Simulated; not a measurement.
# Charge state −1 of Ti_In in In2O3 (R-3c)

How does the lattice of In2O3 (R-3c) respond to Ti_In at charge −1, and which states lie at the filling edge? The model is a cell of 80 host atoms with 1 In taken out and 1 Ti put in.

Program: an electronic-structure code. Level of theory: plane-wave PAW DFT, r2SCAN; relaxation and single points of a defect supercell at fixed charge in a uniform background. Results are calculated unless marked as measured.

### Step 1. The starting structure

The cell holds 80 atoms: 31 In, 1 Ti and 48 O. Cell: a = 11.607 Å, b = 11.607 Å, c = 11.607 Å, α = 56.7°, β = 56.7°, γ = 56.7°. It derives from In2O3 (space group R-3c). Nearest the centre at fractional (0.429, 0.429, 0.429): Ti2 at 0.00 Å, O50 at 2.13 Å, O28 at 2.13 Å, O19 at 2.13 Å, O27 at 2.26 Å, O16 at 2.26 Å, O45 at 2.26 Å, In1 at 3.12 Å. The cell carries charge −1.

Coordinates:

```xyz
80
Lattice="5.5087 3.1804 9.7090 -5.5087 3.1804 9.7090 0.0000 -6.3609 9.7090" Properties=species:S:1:pos:R:3 pbc="T T T"
In    0.0000    0.0000    9.3634
Ti    0.0000    0.0000   12.4819
In    0.0000    0.0000    5.2001
In    0.0000    0.0000    2.0816
O    -1.9374   -0.1753    6.0681
O     0.8169    1.7655    6.0681
O     1.1205   -1.5902    6.0681
O     1.9374    0.1753    8.4954
O    -1.1205    1.5902    8.4954
O    -0.8169   -1.7655    8.4954
In    0.0000   -3.1804   14.2179
In    0.0000   -3.1804   17.3364
In    0.0000   -3.1804   10.0546
In    0.0000   -3.1804    6.9361
O    -1.9374   -3.3557   10.9226
O     0.8169   -1.4149   10.9226
O     1.1205   -4.7707   10.9226
O     1.9374   -3.0052   13.3499
O    -1.1205   -1.5902   13.3499
O    -0.8169   -4.9460   13.3499
In   -2.7543    1.5902   14.2179
In   -2.7543    1.5902   17.3364
In   -2.7543    1.5902   10.0546
In   -2.7543    1.5902    6.9361
O    -4.6918    1.4149   10.9226
O    -1.9374    3.3557   10.9226
O    -1.6338    0.0000   10.9226
O    -0.8169    1.7655   13.3499
O    -3.8749    3.1804   13.3499
O    -3.5713   -0.1753   13.3499
In   -2.7543   -1.5902   19.0724
In   -2.7543   -1.5902   22.1909
In   -2.7543   -1.5902   14.9091
In   -2.7543   -1.5902   11.7906
O    -4.6918   -1.7655   15.7771
O    -1.9374    0.1753   15.7771
O    -1.6338   -3.1804   15.7771
O    -0.8169   -1.4149   18.2044
O    -3.8749    0.0000   18.2044
O    -3.5713   -3.3557   18.2044
In    2.7543    1.5902   14.2179
In    2.7543    1.5902   17.3364
In    2.7543    1.5902   10.0546
In    2.7543    1.5902    6.9361
O     0.8169    1.4149   10.9226
O     3.5713    3.3557   10.9226
O     3.8749    0.0000   10.9226
O     4.6918    1.7655   13.3499
O     1.6338    3.1804   13.3499
O     1.9374   -0.1753   13.3499
In    2.7543   -1.5902   19.0724
In    2.7543   -1.5902   22.1909
In    2.7543   -1.5902   14.9091
In    2.7543   -1.5902   11.7906
O     0.8169   -1.7655   15.7771
O     3.5713    0.1753   15.7771
O     3.8749   -3.1804   15.7771
O     4.6918   -1.4149   18.2044
O     1.6338    0.0000   18.2044
O     1.9374   -3.3557   18.2044
In    0.0000    3.1804   19.0724
In    0.0000    3.1804   22.1909
In    0.0000    3.1804   14.9091
In    0.0000    3.1804   11.7906
O    -1.9374    3.0052   15.7771
O     0.8169    4.9460   15.7771
O     1.1205    1.5902   15.7771
O     1.9374    3.3557   18.2044
O    -1.1205    4.7707   18.2044
O    -0.8169    1.4149   18.2044
In    0.0000    0.0000   23.9269
In    0.0000    0.0000   27.0454
In    0.0000    0.0000   19.7636
In    0.0000    0.0000   16.6451
O    -1.9374   -0.1753   20.6316
O     0.8169    1.7655   20.6316
O     1.1205   -1.5902   20.6316
O     1.9374    0.1753   23.0589
O    -1.1205    1.5902   23.0589
O    -0.8169   -1.7655   23.0589
```

Screening for the image-charge correction: ε∞ = (5.22, 5.22, 4.98), ε0 = (12.14, 12.14, 15.15), computed on the host (DFPT, PBEsol, on the r2SCAN cell), and a cell off the functional's own equilibrium shifts the ionic part.

The cell's shortest repeat is 11.0 Å.

### Step 2. Geometry, r2SCAN

Random displacements of about 0.05 Å break the site symmetry at the start, so that the relaxation can reach a distorted minimum if there is one. Forces are taken at one point at (¼, ¼, ¼). The cell holds 1 electron more than the neutral one, with a uniform background that keeps it neutral on the whole.

File qm1.relax/input.yaml:

```yaml
crystal:
  lattice:
    - [2.75434774, 1.59022343, 4.85449674]
    - [-2.75434774, 1.59022343, 4.85449674]
    - [0.0, -3.1804468, 4.85449676]
  atoms:
    - { symbol: In, position: [0.64293421, 0.64293421, 0.64293421] }
    - { symbol: In, position: [0.85706579, 0.85706579, 0.85706579] }
    - { symbol: In, position: [0.35706579, 0.35706579, 0.35706579] }
    - { symbol: In, position: [0.14293421, 0.14293421, 0.14293421] }
    - { symbol: O, position: [0.04658888, 0.75, 0.45341112] }
    - { symbol: O, position: [0.75, 0.45341112, 0.04658888] }
    - { symbol: O, position: [0.45341112, 0.04658888, 0.75] }
    - { symbol: O, position: [0.95341112, 0.25, 0.54658888] }
    - { symbol: O, position: [0.54658888, 0.95341112, 0.25] }
    - { symbol: O, position: [0.25, 0.54658888, 0.95341112] }
  supercell: [2, 2, 2]
  defects: [{ substitution: { at: 1, symbol: Ti } }]
total_charge: -1
basis:
  ecutwfc: 500
  xc_grid: 2
hamiltonian:
  xc: r2scan
  pseudopotentials: { kind: paw, paw: { folder: soft_1 } }
kpoints:
  mp_grid: { grid: [1, 1, 1], shift: [0.25, 0.25, 0.25] }
scf:
  occupations: { method: fixed }
  max_iter: 80
output:
  forces: true
  charged_corrections:
    epsilon: [5.22, 5.22, 4.98]
    static_epsilon: [12.14, 12.14, 15.15]
relax:
  f_tol: 0.02
  max_steps: 80
  random_displacement: { amplitude: 0.05, seed: 4885 }
checkpoint:
  write: "../qm1.relax.run"
  compress: false
  write_wavefunctions: true
  write_every: 100000
```

The run is started by

```console
> dft run input.yaml --threads 4 --pin off --max-ram 15073MiB --backend cpu --events-out ev --progress --plain --runs-dir out
```

Numbers of over 12 decimals in the logs are rounded to 6 here.

Log:

```text
[... repeated set-up lines and file paths are left out, and long positions are rounded to six places ...]
Engine: dft, aarch64-unknown-linux-gnu
Pseudopotentials: kind: paw
Pseudopotential: In, paw, valence charge 13, recommended cutoff 500 eV (meta_gga), soft_1/In.paw
Pseudopotential: Ti, paw, valence charge 12, recommended cutoff 500 eV (meta_gga), soft_1/Ti.paw
Pseudopotential: O, paw, valence charge 6, recommended cutoff 500 eV (meta_gga), soft_1/O.paw
Functional definition: r2SCAN
  parameter k0 = 0.174
  parameter k1 = 0.065
  parameter a1 = 4.9479
  exchange = r2scan_x(k0 = k0, k1 = k1, a1 = a1)
  correlation = r2scan_c
Crystal: 80 atoms, lattice volume = 1020.616 Å³
Basis set: ecut = 500 eV, 25859 PW (Γ), exchange–correlation on 180×180×180 points (8 copies of the dense FFT grid, shifted against one another)
Bands: 432, of which v1, the nominal top of the filled ones, is band 352 counted from 1 (351 counted from 0)
Symmetry: 1 space group operations
k-points: 1
Non-local potential: In, projectors of the file, l = 0: 2, l = 1: 2, l = 2: 2, l = 3: 1
Non-local potential: Ti, projectors of the file, l = 0: 3, l = 1: 2, l = 2: 3, l = 3: 1
Non-local potential: O, projectors of the file, l = 0: 2, l = 1: 2, l = 2: 1
PAW form: soft (Blöchl's): semilocal exchange-correlation on the pseudo side does not see the compensation charge
PAW frozen core: In, regenerated for the run's functional (the file was generated under x = pbe(κ = 0.804, μ = 0.219515), c = pbe(β = 0.066725))
PAW frozen core: Ti, regenerated for the run's functional (the file was generated under x = pbe(κ = 0.804, μ = 0.219515), c = pbe(β = 0.066725))
PAW frozen core: O, regenerated for the run's functional (the file was generated under x = pbe(κ = 0.804, μ = 0.219515), c = pbe(β = 0.066725))
PAW one-centre angular grid: In, 590 points (default); XC on 160 Gauss nodes
PAW one-centre angular grid: Ti, 590 points (default); XC on 160 Gauss nodes
PAW one-centre angular grid: O, 302 points (default); XC on 160 Gauss nodes
Initial density: superposition of atomic densities (chi_scale 0.1, normalization cell, long waves kept (reshape's long-wave potential 0.06 eV rms))
Initial wavefunctions: pseudopotential atomic-orbital guess
Functional: x = r2scan, c = r2scan; τ floored in thin density (d = 2e-4 eV/Å³)
SCF iter   1: F=—  HF=-203779.546253 eV  |F-HF|=—  |Δ(HF+E_count)|=         —  Δρ=7.07e-2  dr2=3.86e1  dr2_τ=3.83e0  ethr=3.10e-3  ⟨swp⟩=4.0  Hψ=1243  notcnv=0  defer=76
preconditioner: auto → Resta (q_TF=auto, 2.565 Å⁻¹)  ε∞=4.1  [insulator: Δε(μ)=1.013 eV  Ē_g=17.382 eV  n_scr=294 (ndim 8)  ℏωp=30.7 eV  f_vac=0.000  ε∞_Penn≈4.1]
SCF iter   2: F=—  HF=-203777.515087 eV  |F-HF|=—  |Δ(HF+E_count)|=    2.03e0  Δρ=5.46e-2  dr2=3.95e1  dr2_τ=1.55e0  ethr=3.10e-3  ⟨swp⟩=3.0  Hψ=828  notcnv=0  defer=77
SCF iter   3: F=—  HF=-203783.798464 eV  |F-HF|=—  |Δ(HF+E_count)|=    6.28e0  Δρ=4.21e-2  dr2=2.83e1  dr2_τ=1.62e0  ethr=3.10e-3  ⟨swp⟩=3.0  Hψ=836  notcnv=0  defer=73
SCF iter   4: F=—  HF=-203780.054040 eV  |F-HF|=—  |Δ(HF+E_count)|=    3.74e0  Δρ=2.89e-2  dr2=1.63e1  dr2_τ=4.48e-1  ethr=3.10e-3  ⟨swp⟩=2.0  Hψ=830  notcnv=0  defer=72
SCF iter   5: F=—  HF=-203776.706467 eV  |F-HF|=—  |Δ(HF+E_count)|=    3.35e0  Δρ=1.55e-2  dr2=4.61e0  dr2_τ=1.25e-1  ethr=2.32e-3  ⟨swp⟩=4.0  Hψ=1197  notcnv=0  defer=76
SCF iter   6: F=—  HF=-203775.975470 eV  |F-HF|=—  |Δ(HF+E_count)|=   7.31e-1  Δρ=5.42e-3  dr2=2.13e-1  dr2_τ=1.57e-2  ethr=6.55e-4  ⟨swp⟩=3.0  Hψ=1187  notcnv=0  defer=75
SCF iter   7: F=—  HF=-203776.063323 eV  |F-HF|=—  |Δ(HF+E_count)|=   8.79e-2  Δρ=7.26e-3  dr2=1.04e0  dr2_τ=3.23e-2  ethr=3.02e-5  ⟨swp⟩=4.0  Hψ=719  notcnv=0  defer=78
SCF iter   8: F=—  HF=-203775.968155 eV  |F-HF|=—  |Δ(HF+E_count)|=   9.52e-2  Δρ=5.24e-3  dr2=5.18e-1  dr2_τ=1.44e-2  ethr=3.02e-5  ⟨swp⟩=3.0  Hψ=715  notcnv=0  defer=78
SCF iter   9: F=—  HF=-203775.958318 eV  |F-HF|=—  |Δ(HF+E_count)|=   9.84e-3  Δρ=1.30e-3  dr2=3.07e-2  dr2_τ=4.04e-4  ethr=3.02e-5  ⟨swp⟩=2.0  Hψ=360  notcnv=0  defer=78
SCF iter  10: F=—  HF=-203775.957837 eV  |F-HF|=—  |Δ(HF+E_count)|=   4.81e-4  Δρ=1.85e-4  dr2=3.60e-4  dr2_τ=7.54e-5  ethr=4.36e-6  ⟨swp⟩=2.0  Hψ=360  notcnv=0  defer=78
SCF iter  11: F=—  HF=-203775.959644 eV  |F-HF|=—  |Δ(HF+E_count)|=   1.81e-3  Δρ=5.37e-4  dr2=5.68e-3  dr2_τ=1.38e-4  ethr=5.11e-8  ⟨swp⟩=2.0  Hψ=786  notcnv=0  defer=77
SCF iter  12: F=—  HF=-203775.959466 eV  |F-HF|=—  |Δ(HF+E_count)|=   1.79e-4  Δρ=5.23e-5  dr2=3.08e-5  dr2_τ=4.44e-6  ethr=5.11e-8  ⟨swp⟩=2.0  Hψ=712  notcnv=0  defer=74
SCF iter  13: F=—  HF=-203775.959473 eV  |F-HF|=—  |Δ(HF+E_count)|=   7.63e-6  Δρ=1.02e-4  dr2=1.98e-4  dr2_τ=5.64e-6  ethr=1.42e-9  ⟨swp⟩=4.0  Hψ=1259  notcnv=0
SCF iter  14: F=—  HF=-203775.959468 eV  |F-HF|=—  |Δ(HF+E_count)|=   5.27e-6  Δρ=2.48e-5  dr2=1.13e-5  dr2_τ=1.27e-7  ethr=4.37e-9  ⟨swp⟩=2.0  Hψ=710  notcnv=0  defer=74
SCF iter  15: F=-203775.959465 eV  HF=-203775.959468 eV  |F-HF|=2.60e-6  |Δ(HF+E_count)|=   2.01e-7  Δρ=1.24e-5  dr2=2.89e-6  dr2_τ=1.06e-7  ethr=1.42e-9  ⟨swp⟩=3.0  Hψ=1139  notcnv=0
SCF 1 converged in 15 iterations: F = -203775.959465 eV  dr2 = 2.89e-6
  greatest PAW one-centre occupation: 1.000 electrons in one spin orbital (limit 2), on the Ti atom at site 1 (counted from 0), in its partial waves of l = 0
relax step   1: F+E_penalty+E_count = -203775.95946509 eV  Δ(F+E_penalty+E_count) = +0.000e0 eV  max|allowed force component| = 2.457e0 eV/Å  Δτ_max = 0.0000 Å  (15 SCF iters, dr2 threshold 1.00e-5 eV, accepted)
[... the SCF cycles and remarks between the steps are left out from here to the last step ...]
relax step   2: F+E_penalty+E_count = -203778.37025041 eV  Δ(F+E_penalty+E_count) = -2.411e0 eV  max|allowed force component| = 9.401e-1 eV/Å  Δτ_max = 0.1949 Å  (7 SCF iters, dr2 threshold 1.00e-4 eV, accepted)
relax step   3: F+E_penalty+E_count = -203778.72550793 eV  Δ(F+E_penalty+E_count) = -3.553e-1 eV  max|allowed force component| = 7.146e-1 eV/Å  Δτ_max = 0.0879 Å  (6 SCF iters, dr2 threshold 5.52e-5 eV, accepted)
relax step   4: F+E_penalty+E_count = -203778.83853734 eV  Δ(F+E_penalty+E_count) = -1.130e-1 eV  max|allowed force component| = 1.606e-1 eV/Å  Δτ_max = 0.0506 Å  (6 SCF iters, dr2 threshold 7.47e-5 eV, accepted)
relax step   5: F+E_penalty+E_count = -203778.84478115 eV  Δ(F+E_penalty+E_count) = -6.244e-3 eV  max|allowed force component| = 2.788e-2 eV/Å  Δτ_max = 0.0149 Å  (6 SCF iters, dr2 threshold 1.61e-6 eV, accepted)
SCF iter   1: F=—  HF=-203778.843124 eV  |F-HF|=—  |Δ(HF+E_count)|=         —  Δρ=2.47e-4  dr2=3.70e-4  dr2_τ=3.31e-3  ethr=6.50e-7  ⟨swp⟩=4.0  Hψ=967  notcnv=0  defer=78
SCF iter   2: F=—  HF=-203778.843506 eV  |F-HF|=—  |Δ(HF+E_count)|=   3.81e-4  Δρ=1.03e-4  dr2=5.70e-5  dr2_τ=6.06e-6  ethr=5.25e-8  ⟨swp⟩=2.0  Hψ=822  notcnv=0  defer=77
SCF iter   3: F=—  HF=-203778.845092 eV  |F-HF|=—  |Δ(HF+E_count)|=   1.59e-3  Δρ=3.85e-5  dr2=1.32e-5  dr2_τ=1.43e-6  ethr=8.10e-9  ⟨swp⟩=2.0  Hψ=661  notcnv=0  defer=76
SCF iter   4: F=—  HF=-203778.845095 eV  |F-HF|=—  |Δ(HF+E_count)|=   3.61e-6  Δρ=2.42e-5  dr2=6.14e-6  dr2_τ=5.77e-7  ethr=1.88e-9  ⟨swp⟩=2.0  Hψ=708  notcnv=0  defer=76
SCF iter   5: F=—  HF=-203778.845095 eV  |F-HF|=—  |Δ(HF+E_count)|=   4.49e-8  Δρ=8.23e-6  dr2=7.16e-7  dr2_τ=4.96e-8  ethr=8.72e-10  ⟨swp⟩=2.0  Hψ=708  notcnv=0  defer=76
SCF iter   6: F=-203778.845095 eV  HF=-203778.845095 eV  |F-HF|=7.77e-9  |Δ(HF+E_count)|=   7.12e-8  Δρ=2.43e-6  dr2=7.77e-8  dr2_τ=5.92e-9  ethr=1.42e-11  ⟨swp⟩=2.0  Hψ=1289  notcnv=0
SCF 6 converged in 6 iterations: F = -203778.845095 eV  dr2 = 7.77e-8
relax step   6: F+E_penalty+E_count = -203778.84509534 eV  Δ(F+E_penalty+E_count) = -3.142e-4 eV  max|allowed force component| = 3.342e-3 eV/Å  Δτ_max = 0.0038 Å  (6 SCF iters, accepted)
NSCF: frozen V_eff on 1 k-points
the band table was solved once a step of the walk had ended and its energy, with any forces and stress, was formed, with the checks that follow a solve (1676 applications of the Hamiltonian). They found nothing against the state; [...]
iter 1 solved again at ethr=1.10e-11 eV; its pass at ethr=3.10e-3 eV (dr2=7.73e-8 eV) is discarded
SCF iter   1: F=—  HF=-203778.845095 eV  |F-HF|=—  |Δ(HF+E_count)|=         —  Δρ=2.43e-6  dr2=7.77e-8  dr2_τ=5.91e-9  ethr=1.10e-11  ⟨swp⟩=1.0  Hψ=1199  notcnv=0
SCF iter   2: F=-203778.845095 eV  HF=-203778.845095 eV  |F-HF|=4.51e-9  |Δ(HF+E_count)|=   7.13e-9  Δρ=1.37e-6  dr2=2.72e-8  dr2_τ=1.34e-9  ethr=1.10e-11  ⟨swp⟩=3.0  Hψ=1139  notcnv=0
SCF 7 converged in 2 iterations: F = -203778.845095 eV  dr2 = 2.72e-8
NSCF: frozen V_eff on 1 k-points
the band table was solved once a step of the walk had ended and its energy, with any forces and stress, was formed, with the checks that follow a solve (1200 applications of the Hamiltonian). They found nothing against the state; [...]
SCF converged after 2 iterations
Free energy (F): -203778.845095 eV
Harris-Foulkes:  -203778.845095 eV  (|F-HF|=4.51e-9)
Internal energy: -203778.845095 eV  (E = F + TS)
E sigma→0 (E₀):  -203778.845095 eV
Fermi energy:    10.683749 eV
--- Per-component energies (eV) ---
  E_band       = -452.290891
  E_kinetic    = 15274.052462
  E_local      = -45235.900707  (includes V_loc(G=0)·N_el)
  E_nonlocal   = 12783.389898
  E_hartree    = 17798.142573
  E_xc         = -7563.944815
  E_vxc        = -7943.293164  (∫ρ·V_xc dr)
  E_paw        = -140411.220741  (= ΣΔE_a)
  E_vpaw       = -11439.031407  (= ΣTr[D̂ρ^β])
  E_aug_tail   = 0.009767  (compensation charges beyond the density's cutoff)
  E_vtau       = 512.199371  (kinetic-family band-sum trace: ∫τ·v_τ [+ j·A + Jᵃ·Aᵃ] dr)
  E_ewald      = -56451.518939
  E_core_change = 28.145407  (= ΣΔE_core)
  E_smearing   = -0.000000  (= −TS)
  E_closure    = 0.000000  (closes the sum)
  E_deformation_potential = -17.656343  (in the stress; not in F)
  Σ components = -203778.845095   (vs F -203778.845095, Δ=0.00e0)
--- Forces (eV/Å), atoms counted from 1 ---
  atom   1  In     0.00054084    -0.00022728    -0.00343696
  atom   2  Ti     0.00046438    -0.00041510     0.00226751
  [... 13 atoms left out ...]
  atom  16  O     -0.00119648     0.00063071    -0.00053906
  [... 2 atoms left out ...]
  atom  19  O      0.00050160    -0.00000513    -0.00193730
  [... 7 atoms left out ...]
  atom  27  O      0.00132889     0.00072263    -0.00060019
  atom  28  O      0.00025558    -0.00093874    -0.00163082
  [... 5 atoms left out ...]
  atom  34  In    -0.00073229    -0.00084749     0.00022538
  [... 10 atoms left out ...]
  atom  45  O      0.00042818    -0.00113193    -0.00045950
  [... 4 atoms left out ...]
  atom  50  O     -0.00055078     0.00062717    -0.00192589
  [... 13 atoms left out ...]
  atom  64  In    -0.00082550     0.00137781     0.00065535
  [... 16 atoms left out ...]
  max |Σ_I F_I| component: 1.19e-4 eV/Å
--- Charged-cell corrections in eV (Makov–Payne, q = -1.000 e, ε = [12.140, 12.140, 15.150]) ---
  F (periodic)     = -203778.845095  (uncorrected; the corrections below are reported, never added to it)
  E_corr1          = +0.158000  (monopole, q²α_M/2ε̄L, of the cell on which ε is isotropic)
  F Makov-Payne    = -203778.687096  (F + E_corr1; no measured alignment; for a localised charge, not one spread in a band: unchecked)
  no potential alignment in this run, which stands beside a crystal: run the host's input off dft write-host-input, and read the two finished runs by dft place-levels (neither reads a slab, a wire or a sheet, whose cell leaves a vacuum)
--- Band table (eV) ---
  k-point 0: bands = ["-50.0651", "-25.2651", "-25.2651", "-25.2369", [... 424 left out ...] "19.3215", "19.4151", "19.4837", "19.5808"]
--- Relaxed structure (6 steps of the walk, 6 accepted, 0 SCFs on fresh bases) ---
  F+E_penalty+E_count = -203778.84509534 eV   max|allowed force component| = 3.342e-3 eV/Å
  atoms:
    - { symbol: In, position: [0.321113, 0.320808, 0.320718] }
    - { symbol: Ti, position: [0.427817, 0.427502, 0.427401] }
    [... 13 atoms left out ...]
    - { symbol: O, position: [0.374552, 0.235715, 0.519989] }
    [... 2 atoms left out ...]
    - { symbol: O, position: [0.295277, 0.468774, 0.603362] }
    [... 7 atoms left out ...]
    - { symbol: O, position: [0.236029, 0.520080, 0.374147] }
    - { symbol: O, position: [0.469082, 0.603466, 0.294855] }
    [... 5 atoms left out ...]
    - { symbol: In, position: [0.072779, 0.571766, 0.567645] }
    [... 10 atoms left out ...]
    - { symbol: O, position: [0.520384, 0.374239, 0.235629] }
    [... 4 atoms left out ...]
    - { symbol: O, position: [0.603776, 0.294952, 0.468679] }
    [... 13 atoms left out ...]
    - { symbol: In, position: [0.572085, 0.567726, 0.072369] }
    [... 16 atoms left out ...]
```

Run time: 4.2 min. Hardware: 4 threads of Arm Neoverse V2, shared host; peak memory 3.9 GiB.

Relaxation path:

```tsv
step	energy less that of the first step (eV)	largest force component (eV/Å)
1	0.0000	2.4574
2	-2.4108	0.9401
3	-2.7660	0.7146
4	-2.8791	0.1606
5	-2.8853	0.0279
6	-2.8856	0.0033
```

The atoms that moved most (Å, from the sites as typed, ahead of the random displacement, the mean shift of all atoms taken out):

```tsv
atom	dx	dy	dz	length
O19	0.163	0.181	-0.070	0.253
O50	-0.238	0.051	-0.070	0.253
O28	0.075	-0.231	-0.070	0.253
O16	-0.054	0.047	0.055	0.090
O45	-0.014	-0.070	0.055	0.090
O27	0.067	0.023	0.055	0.090
O78	0.038	0.033	0.009	0.051
O80	0.009	-0.049	0.009	0.051
```

The largest force component ends at 0.0033 eV/Å, within the tolerance of 0.02 eV/Å. The energy fell by 2.89 eV, counted from the randomly displaced start.

Neighbours of Ti2 at the end:

```tsv
atom	distance (Å)
O19	1.892
O28	1.892
O50	1.892
O45	2.155
O27	2.155
O16	2.155
In1	3.108
In64	3.237
In34	3.237
In54	3.237
```

[end of part 1 of 2]

[Logs are printed without paths, hosts, clocks, repeated set-up lines and the standing remarks that a program may print on its own settings, such as how far it seeks lower states.]

[Hosts, paths, dates, database ids (printed as entryN), source tags and the programs' standing remarks are cut or masked in the printed files.]

[A defect's name tells the site on which it was built; relaxed atoms can leave that site.]

[For some hosts the program warned that the k-mesh of the response run may be too coarse for force constants and the static dielectric constant; such warnings are not shown here.]
